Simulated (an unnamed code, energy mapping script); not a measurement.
# CrCl3 monolayer: energy mapping under PBE+U (2.45 eV)

Aim: the exchange couplings of CrCl3 monolayer from the energies of a few collinear orders, and the ordering temperature that they give.

Program: the unnamed code. Level of theory: PBE with U = 2.45 eV on Cr d, ortho-atomic projectors; plane waves, U on orthogonalised atomic orbitals unless named otherwise, collinear spin, no spin–orbit coupling. Results are calculated unless marked as measured.

### 1. The structure

The cell holds 8 atoms: 2 Cr and 6 Cl. Cell: a = 5.996 Å, b = 5.996 Å, c = 17.681 Å, α = 90.0°, β = 90.0°, γ = 120.0°. It derives from CrCl3. one layer cut from the bulk crystal, unrelaxed, 15 A of vacuum. Vacuum lies along c.

The cell comes from a database of computed structures, and need not be the one that the compound takes in experiment.

The U corrects the self-interaction that lets semilocal functionals spread d and f electrons too far. Its value here is typed, not computed.

### 2. Which atoms carry moments

One run in the crystal's own cell, under PBEsol with U = 3.85 eV on Cr d, ortho-atomic projectors, shows which elements keep a moment. Transition or f elements with 0.3 μB or more enter the spin model; moments induced on other atoms do not.

input.yaml reads:

```yaml
crystal:
  lattice:
    - [5.996021774, -3.0098e-05, 0.0]
    - [-2.993902, 5.195077279, 0.0]
    - [0.0, 0.0, 17.680622]
  atoms:
    - { symbol: Cr, position: [0.48118025, 0.14908575, 0.500001], spin: 3.0 }
    - { symbol: Cl, position: [0.814605, 0.171603, 0.575459] }
    - { symbol: Cl, position: [0.458663, 0.815661, 0.424543] }
    - { symbol: Cl, position: [0.4575795, 0.4589115, 0.575808] }
    - { symbol: Cl, position: [0.1713545, 0.1726865, 0.424194] }
    - { symbol: Cl, position: [0.170271, 0.815937, 0.575459] }
    - { symbol: Cl, position: [0.814329, 0.459995, 0.424543] }
    - { symbol: Cr, position: [0.14775375, 0.48251225, 0.500001], spin: 3.0 }
magnetization:
  spin_polarized: true
kpoints:
  mp_grid: { grid: [5, 5, 1] }
hamiltonian:
  xc: pbesol
  hubbard:
    sites: [{ species: Cr, l: d, u_eff: 3.85 }]
    projectors: ortho-atomic
scf:
  occupations: { method: fermi_dirac, width: 0.05 }
output:
  eigenvalues: true
```

Run with:

```sh
$ dft run input.yaml --threads 4 --pin off --max-ram 8192MiB --backend cpu --events-out ev --progress --plain --runs-dir out
```

Numbers of over 12 decimals in the logs are rounded to 6 here.

What it wrote:

```text
Engine: dft, aarch64-unknown-linux-gnu
Pseudopotentials: kind: paw
Pseudopotential: Cr, paw, valence charge 14, recommended cutoff 420 eV (normal), Cr.paw
Pseudopotential: Cl, paw, valence charge 7, recommended cutoff 420 eV (normal), Cl.paw
Functional definition: PBEsol
  exchange = pbesol_x
  correlation = pbesol_c
Crystal: 8 atoms, lattice volume = 550.746 Å³
Basis set: ecut = 420 eV, 10713 PW (Γ)
Bands: 46, of which v1, the nominal top of the filled ones, is band 35 counted from 1 (34 counted from 0)
Symmetry: 4 space group operations
Space group: C2/m (ITA 12), of the structure as read, at distance tolerance 8.2e-5 Å
Magnetic group: BNS 12.58 (UNI 65), of the structure as read, at distance tolerance 8.2e-5 Å
k-points: 9 of 25
Non-local potential: Cr, projectors of the file, l = 0: 3, l = 1: 2, l = 2: 3, l = 3: 1
Non-local potential: Cl, projectors of the file, l = 0: 2, l = 1: 2, l = 2: 2
PAW form: soft (Blöchl's): semilocal exchange-correlation on the pseudo side does not see the compensation charge
PAW frozen core: Cr, regenerated for the run's functional, and the local potential with it (the file was generated under x = pbe(κ = 0.804, μ = 0.219515), c = pbe(β = 0.066725))
PAW frozen core: Cl, regenerated for the run's functional, and the local potential with it (the file was generated under x = pbe(κ = 0.804, μ = 0.219515), c = pbe(β = 0.066725))
PAW one-centre angular grid: Cr, 590 points (default); XC on 64 Gauss nodes
PAW one-centre angular grid: Cl, 110 points (default); XC on 64 Gauss nodes
Initial density: superposition of atomic densities (neutral atoms: chi_scale 0, normalization atom)
Starting moments: Σ|m| = 6 μB on 2 of 8 sites
Initial wavefunctions: pseudopotential atomic-orbital guess
Functional: x = pbesol(κ = 0.804, μ = 0.123457), c = pbesol(β = 0.046)
SCF iter   1: F=—  HF=-13069.797205 eV  |F-HF|=—  |Δ(HF+E_count)|=         —  Δρ=3.76e-2 (↑3.76e-2 ↓2.12e-2)  dr2=2.13e1  dr2_m=8.91e-1  M=6.000 μB ∫|m|=6.604 μB  β_m=0.30  ethr=3.10e-3  ⟨swp⟩=10.1  Hψ=3967  notcnv=0
preconditioner: auto → Resta (q_TF=auto, 1.935 Å⁻¹)  ε∞=2.1  [insulator: Δε(μ)=1.192 eV  Ē_g=11.215 eV  σ=0.050 eV  W_gap=1.00  n_scr=64 (ndim 8)  ℏωp=11.6 eV  f_vac=0.653  D(μ)=0.00/eV (n_scr^D=0)  ε∞_Penn≈2.1  vacuum switching on, ρ_ref=9.1e-3 e/Å³]
spin=Collinear: Resta preconditioning applied to the charge; magnetization (m = ρ↑ − ρ↓) channel mixes plain (no charge-response kernel on spin).
SCF iter   2: F=—  HF=-13066.820220 eV  |F-HF|=—  |Δ(HF+E_count)|=    2.98e0  Δρ=1.20e-2 (↑1.20e-2 ↓9.67e-3)  dr2=7.06e-1  dr2_m=3.50e-1  M=6.000 μB ∫|m|=7.475 μB  β_m=1.00  ethr=3.10e-3  ⟨swp⟩=3.6  Hψ=2065  notcnv=0  defer=36
[...]
SCF iter  14: F=-13067.666360 eV  HF=-13067.666360 eV  |F-HF|=3.85e-8  |Δ(HF+E_count)|=   3.11e-7  Δρ=3.19e-6 (↑3.19e-6 ↓1.07e-6)  dr2=5.56e-8  dr2_m=1.41e-8  M=6.000 μB ∫|m|=7.201 μB  β_m=0.72  ethr=1.43e-10  ⟨swp⟩=11.9  Hψ=3637  notcnv=0
iter 15 met the thresholds in force, and the SCF goes on: an eigenvalue changes by 0.12 meV, over its tolerance of 0.06 meV (output.eigenvalues, Limitations)
SCF iter  15: F=-13067.666360 eV  HF=-13067.666360 eV  |F-HF|=5.35e-10  |Δ(HF+E_count)|=   2.22e-9  Δρ=5.09e-7 (↑5.09e-7 ↓3.78e-7)  dr2=3.20e-9  dr2_m=4.15e-10  M=6.000 μB ∫|m|=7.201 μB  β_m=1.00  ethr=7.94e-11  ⟨swp⟩=1.0  Hψ=2280  notcnv=0
Mixer restart at iter 15: flushing history
SCF iter  16: F=-13067.666360 eV  HF=-13067.666360 eV  |F-HF|=4.30e-8  |Δ(HF+E_count)|=   8.88e-9  Δρ=1.60e-6 (↑1.60e-6 ↓6.98e-7)  dr2=4.62e-8  dr2_m=1.24e-9  M=6.000 μB ∫|m|=7.201 μB  ethr=4.58e-12  ⟨swp⟩=1.0  Hψ=2483  notcnv=0
SCF 1 converged in 16 iterations: F = -13067.666360 eV  dr2 = 4.62e-8
[...]
SCF converged after 16 iterations
an eigenvalue changed by more than its tolerance at an iteration that met the thresholds in force, so the SCF went on 2 times, its first undamped step at iteration 15: the last check found none over its tolerance
Magnetization: 6.0000 μB (38.0000 up, 32.0000 down)
Absolute magnetization: 7.1972 μB (∫|ρ↑−ρ↓|, with the PAW one-centre terms)
Spin contamination: 0.1969 ħ² per cell (⟨S²⟩ above its minimum at these occupations)
Per-site moments (μB) at R_I (Å): [(2.838767, 0.969639), (-0.071974, 0.969639), (-0.071974, 0.969639), (-0.072072, 0.970044), (-0.072072, 0.970044), (-0.071974, 0.969639), (-0.071974, 0.969639), (2.838767, 0.969639)]
Free energy (F): -13067.666360 eV
Harris-Foulkes:  -13067.666360 eV  (|F-HF|=4.30e-8)
Internal energy: -13067.666360 eV  (E = F + TS)
E sigma→0 (E₀):  -13067.666360 eV
Fermi energy:    -2.859238 eV
--- Per-component energies (eV) ---
  E_band       = -1318.698550
  E_kinetic    = 1641.039177
  E_local      = -30974.872626  (includes V_loc(G=0)·N_el)
  E_nonlocal   = 338.137824
  E_hartree    = 14611.287304
  E_xc         = -907.535602
  E_vxc        = -1075.865751  (∫ρ·V_xc dr)
  E_hubbard    = 4.122911  (on-site DFT+U / exact-exchange correction)
  E_vhub       = -9.050518  (the Hubbard potential's part of the band-sum identity)
  E_paw        = -6186.329322  (= ΣΔE_a)
  E_vpaw       = -460.637113  (= ΣTr[D̂ρ^β])
  E_aug_tail   = 0.001305  (compensation charges beyond the density's cutoff)
  E_ewald      = 8405.692077
  E_core_change = 0.790592  (= ΣΔE_core)
  E_smearing   = -0.000000  (= −TS)
  E_closure    = -0.000000  (closes the sum)
  Σ components = -13067.666360   (vs F -13067.666360, Δ=0.00e0)
--- Band table (eV; the first three rows and the last of 18) ---
  k-point 0 ↑: bands = [... 31 lower, -5.0416, -4.9379, -4.7584, -4.4285, -4.4231, -4.1425, -4.1399, -1.6035, ... 7 higher]
  k-point 1 ↑: bands = [... 31 lower, -5.0344, -4.7407, -4.7257, -4.4559, -4.4403, -4.2234, -4.0893, -1.6023, ... 7 higher]
  k-point 2 ↑: bands = [... 31 lower, -4.9639, -4.6552, -4.6179, -4.4939, -4.3526, -4.3445, -4.0657, -1.6084, ... 7 higher]
  k-point 8 ↓: bands = [... 31 lower, -4.4387, 0.0189, 0.1459, 0.3022, 0.3621, 0.3847, 0.5222, 0.5661, ... 7 higher]
Occupation matrices written to <dir>
```

It took 16 s on 4 threads of Arm Neoverse V1, shared host; peak memory 1.3 GiB; 62 s of CPU time.

Spin moment in the sphere by atom:

| atom | spin moment in the sphere (μB) |
| --- | --- |
| Cr1 | 2.84 |
| Cl2 | -0.07 |
| Cl3 | -0.07 |
| Cl4 | -0.07 |
| Cl5 | -0.07 |
| Cl6 | -0.07 |
| Cl7 | -0.07 |
| Cr8 | 2.84 |

The run ends ferromagnetic; Cr carries the moments.

### 3. One set of occupation matrices for all orders

A corrected shell can settle in several orbital fillings. One parallel run, with an occupation width a fifth wider than the orders use, therefore is to supply the occupation matrices. All orders start from them.

Edit input.yaml of step 2 so:

```diff
@@ -19,8 +19,8 @@
 hamiltonian:
-  xc: pbesol
+  xc: pbe
   hubbard:
-    sites: [{ species: Cr, l: d, u_eff: 3.85 }]
+    sites: [{ species: Cr, l: d, u_eff: 2.45 }]
     projectors: ortho-atomic
 scf:
-  occupations: { method: fermi_dirac, width: 0.05 }
+  occupations: { method: fermi_dirac, width: 0.048 }
 output:
```

What it wrote:

```text
[...]
Crystal: 8 atoms, lattice volume = 550.746 Å³
Basis set: ecut = 420 eV, 10713 PW (Γ)
Bands: 46, of which v1, the nominal top of the filled ones, is band 35 counted from 1 (34 counted from 0)
Symmetry: 4 space group operations
[...]
k-points: 9 of 25
[...]
Starting moments: Σ|m| = 6 μB on 2 of 8 sites
[...]
SCF iter   1: F=—  HF=-13241.461836 eV  |F-HF|=—  |Δ(HF+E_count)|=         —  Δρ=3.86e-2 (↑3.86e-2 ↓2.11e-2)  dr2=2.26e1  dr2_m=9.55e-1  M=6.000 μB ∫|m|=6.431 μB  β_m=0.30  ethr=3.10e-3  ⟨swp⟩=10.6  Hψ=3816  notcnv=0
[...]
SCF iter  15: F=-13238.798418 eV  HF=-13238.798418 eV  |F-HF|=8.37e-11  |Δ(HF+E_count)|=   1.42e-8  Δρ=3.83e-7 (↑3.83e-7 ↓2.15e-7)  dr2=7.73e-10  dr2_m=2.80e-10  M=6.000 μB ∫|m|=6.881 μB  ethr=6.35e-12  ⟨swp⟩=1.2  Hψ=2485  notcnv=0
SCF 1 converged in 15 iterations: F = -13238.798418 eV  dr2 = 7.73e-10
[...]
SCF converged after 15 iterations
[...]
Magnetization: 6.0000 μB (38.0000 up, 32.0000 down)
Absolute magnetization: 6.8762 μB (∫|ρ↑−ρ↓|, with the PAW one-centre terms)
[...]
Per-site moments (μB) at R_I (Å): [(2.762213, 0.969639), (-0.043868, 0.969639), (-0.043868, 0.969639), (-0.043966, 0.970044), (-0.043966, 0.970044), (-0.043868, 0.969639), (-0.043868, 0.969639), (2.762213, 0.969639)]
Free energy (F): -13238.798418 eV
[...]
Internal energy: -13238.798418 eV  (E = F + TS)
E sigma→0 (E₀):  -13238.798418 eV
Fermi energy:    -2.683021 eV
[...]
--- Band table (eV; the first three rows and the last of 18) ---
  k-point 0 ↑: bands = [... 31 lower, -4.7826, -4.7804, -4.4415, -4.3216, -4.3177, -4.0434, -4.0406, -1.4220, ... 7 higher]
  k-point 1 ↑: bands = [... 31 lower, -4.8328, -4.7006, -4.4002, -4.3536, -4.3413, -4.0471, -3.9457, -1.4219, ... 7 higher]
  k-point 2 ↑: bands = [... 31 lower, -4.8609, -4.6094, -4.3669, -4.3337, -4.2799, -4.1290, -3.8705, -1.4320, ... 7 higher]
  k-point 8 ↓: bands = [... 31 lower, -4.4268, -0.3593, -0.2615, -0.0574, 0.0009, 0.0927, 0.2274, 0.2385, ... 7 higher]
Occupation matrices written to <dir>
```

It took 14 s on 4 threads; peak memory 1.3 GiB; 55 s of CPU time.

This step gave:

* final state: ferromagnetic
* electrons in the corrected shells: 4.511, 4.511 e
* largest moment: 2.762 μB

### 4. Order 1: parallel, cell A of 8 atoms

Each cell gets its own parallel run on the same mesh, so that most of the mesh error cancels in the differences.

input.yaml, the sections that differ from step 3:

```yaml
hamiltonian:
  xc: pbe
  hubbard:
    sites:
      - { species: Cr, l: d, u_eff: 2.45 }
      - { site: 0, l: d, u_eff: 2.45, starting_ns: [{ spin: up, occupation_matrix: cr1_major }, { spin: down, occupation_matrix: cr1_minor }] }
      - { site: 7, l: d, u_eff: 2.45, starting_ns: [{ spin: up, occupation_matrix: cr8_major }, { spin: down, occupation_matrix: cr8_minor }] }
    projectors: ortho-atomic
    occupation_matrices:
      cr1_major:
        matrix:
          - [0.986, 0.0, 0.001, 0.0, 0.0]
          - [0.0, 0.599, 0.001, 0.272, -0.001]
          - [0.001, 0.001, 0.599, 0.0, -0.273]
          - [0.0, 0.272, 0.0, 0.797, 0.001]
          - [0.0, -0.001, -0.273, 0.001, 0.796]
      cr1_minor:
        matrix:
          - [0.072, 0.0, 0.0, 0.0, 0.0]
          - [0.0, 0.194, 0.0, -0.082, 0.0]
          - [0.0, 0.0, 0.193, 0.0, 0.082]
          - [0.0, -0.082, 0.0, 0.137, 0.0]
          - [0.0, 0.0, 0.082, 0.0, 0.138]
      cr8_major:
        matrix:
          - [0.986, 0.0, 0.001, 0.0, 0.0]
          - [0.0, 0.599, 0.001, 0.272, -0.001]
          - [0.001, 0.001, 0.599, 0.0, -0.273]
          - [0.0, 0.272, 0.0, 0.797, 0.001]
          - [0.0, -0.001, -0.273, 0.001, 0.796]
      cr8_minor:
        matrix:
          - [0.072, 0.0, 0.0, 0.0, 0.0]
          - [0.0, 0.194, 0.0, -0.082, 0.0]
          - [0.0, 0.0, 0.193, 0.0, 0.082]
          - [0.0, -0.082, 0.0, 0.137, 0.0]
          - [0.0, 0.0, 0.082, 0.0, 0.138]
scf:
  occupations: { method: fermi_dirac, width: 0.04 }
output:
  eigenvalues: true
  write_density: true
  write_potential: true
  elf: true
  volumetric_format: npy
# crystal, magnetization, kpoints: as in step 3
```

What it wrote:

```text
Warning: crystal.symmetry: narrowed to the stabiliser of the occupation matrices — unitary ops 4 → 2; lowered by the specified shells (site 0, l: d), (site 7, l: d); largest admitted image defect 4.4e-16, smallest excluded 8.7e-4 — at a rounding scale rather than a splitting's, so precision (not physics) most likely lowered the group: (i) a fixed point transcribed at too few decimals — re-emit the block at full precision (to 7 decimals or more, rounded to nearest) from a symmetrised source (a converged report's `n_mat` / `n_mat_spinor`) (of a frozen-density pass: in the run whose state it reads); [rest of the remark cut]
[...]
Crystal: 8 atoms, lattice volume = 550.746 Å³
Basis set: ecut = 420 eV, 10713 PW (Γ)
Bands: 46, of which v1, the nominal top of the filled ones, is band 35 counted from 1 (34 counted from 0)
Symmetry: 2 space group operations
k-points: 13 of 25
[...]
Starting moments: Σ|m| = 6 μB on 2 of 8 sites
[...]
SCF iter   1: F=—  HF=-13243.198231 eV  |F-HF|=—  |Δ(HF+E_count)|=         —  Δρ=4.12e-2 (↑4.12e-2 ↓2.11e-2)  dr2=2.50e1  dr2_m=1.10e0  M=6.000 μB ∫|m|=6.240 μB  β_m=0.30  ethr=3.10e-3  ⟨swp⟩=10.6  Hψ=5545  notcnv=0
[...]
SCF iter  15: F=—  HF=-13238.798303 eV  |F-HF|=—  |Δ(HF+E_count)|=   8.08e-5  Δρ=7.07e-5 (↑7.07e-5 ↓6.72e-5)  dr2=9.35e-8  dr2_m=2.40e-5  M=6.000 μB ∫|m|=6.893 μB  β_m=0.30  ethr=3.07e-11  ⟨swp⟩=6.3  Hψ=4323  notcnv=0
[...]
spin-set hold released at iteration 15 (site moments' squared step at or under half its running peak, from the soft ceiling on): the magnetisation degrees of freedom join the quasi-Newton model from the next iteration; the mixer history was flushed
SCF iter  16: F=—  HF=-13238.798349 eV  |F-HF|=—  |Δ(HF+E_count)|=   4.58e-5  Δρ=6.28e-5 (↑6.28e-5 ↓5.71e-5)  dr2=2.52e-7  dr2_m=1.81e-5  M=6.000 μB ∫|m|=6.891 μB  β_m=0.61  ethr=3.07e-11  ⟨swp⟩=5.2  Hψ=3940  notcnv=0
[...]
SCF iter  20: F=-13238.798418 eV  HF=-13238.798418 eV  |F-HF|=4.57e-10  |Δ(HF+E_count)|=   1.20e-9  Δρ=3.30e-7 (↑3.30e-7 ↓3.09e-7)  dr2=1.52e-9  dr2_m=2.75e-10  M=6.000 μB ∫|m|=6.881 μB  ethr=3.07e-11  ⟨swp⟩=1.2  Hψ=2752  notcnv=0
SCF 1 converged in 20 iterations: F = -13238.798418 eV  dr2 = 1.52e-9
[...]
WARN: The output density's exchange-correlation potential varies sharply where the density is thin. Do not read a vacuum level from v_tot or v_xc, or from such a field of the output density. On a cell that repeats whose density bears no net charge and no dipole along the vacuum's axis use v_es (v_loc + v_h of the components); under efield.dipole_correction with no amplitude use v_es + v_field, which holds any externa [...]
SCF converged after 20 iterations
[...]
Magnetization: 6.0000 μB (38.0000 up, 32.0000 down)
Absolute magnetization: 6.8762 μB (∫|ρ↑−ρ↓|, with the PAW one-centre terms)
[...]
Per-site moments (μB) at R_I (Å): [(2.762212, 0.969639), (-0.043867, 0.969639), (-0.043867, 0.969639), (-0.043966, 0.970044), (-0.043966, 0.970044), (-0.043867, 0.969639), (-0.043867, 0.969639), (2.762212, 0.969639)]
Free energy (F): -13238.798418 eV
[...]
Internal energy: -13238.798418 eV  (E = F + TS)
E sigma→0 (E₀):  -13238.798418 eV
Fermi energy:    -2.678943 eV
[...]
--- Specified on-site occupations, and those of the state reported ---
  electrons in the specified blocks: 9.0220 specified, 9.0221 found
  site 0 (l=d) ↑: largest change of an orbital's occupation 0.0011; electrons 3.7770 specified, 3.7767 found; spectral distance 0.0010
[...]
site 0 (l=d) ↓: largest change of an orbital's occupation 0.0007; electrons 0.7340 specified, 0.7344 found; spectral distance 0.0007
[...]
--- Band table (eV; the first three rows and the last of 26) ---
  k-point 0 ↑: bands = [... 31 lower, -4.7826, -4.7804, -4.4415, -4.3216, -4.3177, -4.0434, -4.0406, -1.4220, ... 7 higher]
  k-point 1 ↑: bands = [... 31 lower, -4.8328, -4.7006, -4.4002, -4.3536, -4.3413, -4.0472, -3.9457, -1.4219, ... 7 higher]
  k-point 2 ↑: bands = [... 31 lower, -4.8609, -4.6094, -4.3669, -4.3337, -4.2799, -4.1290, -3.8705, -1.4320, ... 7 higher]
  k-point 12 ↓: bands = [... 31 lower, -4.5587, -0.2661, -0.2630, -0.1077, -0.0065, 0.0577, 0.2396, 0.2948, ... 7 higher]
Occupation matrices written to <dir>
```

Wall time 32 s (4 threads); peak memory 1.6 GiB; 2.1 min of CPU time.

Spin moment in the sphere by atom:

| atom | spin moment in the sphere (μB) |
| --- | --- |
| Cr1 | 2.76 |
| Cl2 | -0.04 |
| Cl3 | -0.04 |
| Cl4 | -0.04 |
| Cl5 | -0.04 |
| Cl6 | -0.04 |
| Cl7 | -0.04 |
| Cr8 | 2.76 |

The run ends ferromagnetic.

Spin density in the ca plane at fractional y = 0.149, with atoms of Cr and Cl within 0.2 Å of it.

Ten even steps from '0' (0.0 e/Å³) to '9' (3.1 e/Å³), each cell a mean:
```
00000000000000000000000000000000000000000000
00000000000000000000000000000000000000000000
00000000000000000000000000000000000000000000
00000000000000000000000000000000000000000000
00000000000000000000000000000000000000000000
00000000000000000000022000000000000000000000
00000000000000000000279300000000000000000000
00000000000000000000279410000000000000000000
00000000000000000000013100000000000000000000
00000000000000000000000000000000000000000000
00000000000000000000000000000000000000000000
00000000000000000000000000000000000000000000
00000000000000000000000000000000000000000000
00000000000000000000000000000000000000000000
```
Columns run along c (17.7 Å), rows up along a (6.0 Å). Atoms in or near the plane, at fractional coordinates: Cr at (0.50, 0.48), Cl at (0.58, 0.81), Cl at (0.42, 0.17).

ELF in the ca plane at fractional y = 0.149, with atoms of Cr and Cl within 0.2 Å of it. It is the smooth field of the valence electrons, not physical close to the nuclei.

Ten even steps from '0' (0.00) to '9' (0.89), each cell a mean:
```
00000000000000012455312699985200000000000000
00000000000000000000004898998520000000000000
00000000000000000000015975899620000000000000
00000000000000000000014897998520000000000000
00000000000000000001112589986310000000000000
00000000000000000001255235431000000000000000
00000000000000000001599721000000000000000000
00000000000000000011599721000000000000000000
00000000000000012343246411000000000000000000
00000000000000147899631111000000000000000000
00000000000001379988962000000000000000000000
00000000000001479966972000000000000000000000
00000000000001379988972000000000000000000000
00000000000000147899841145431000000000000000
```
Columns run along c (17.7 Å), rows up along a (6.0 Å). Atoms in or near the plane, at fractional coordinates: Cr at (0.50, 0.48), Cl at (0.58, 0.81), Cl at (0.42, 0.17).

[end of part 1 of 3]

[Logs and program files are shortened in this print: banners, set-up blocks, solver, clock and traceback lines can be left out without a mark of their own.]

[Logs are printed without paths, hosts, clocks, repeated set-up lines and the standing remarks that a program may print on its own settings, such as how far it seeks lower states.]

[Hosts, paths, dates, database ids (printed as entryN), source tags and the programs' standing remarks are cut or masked in the printed files.]

[Where a cell is said to come from a database of computed structures, the database is the Materials Project.]
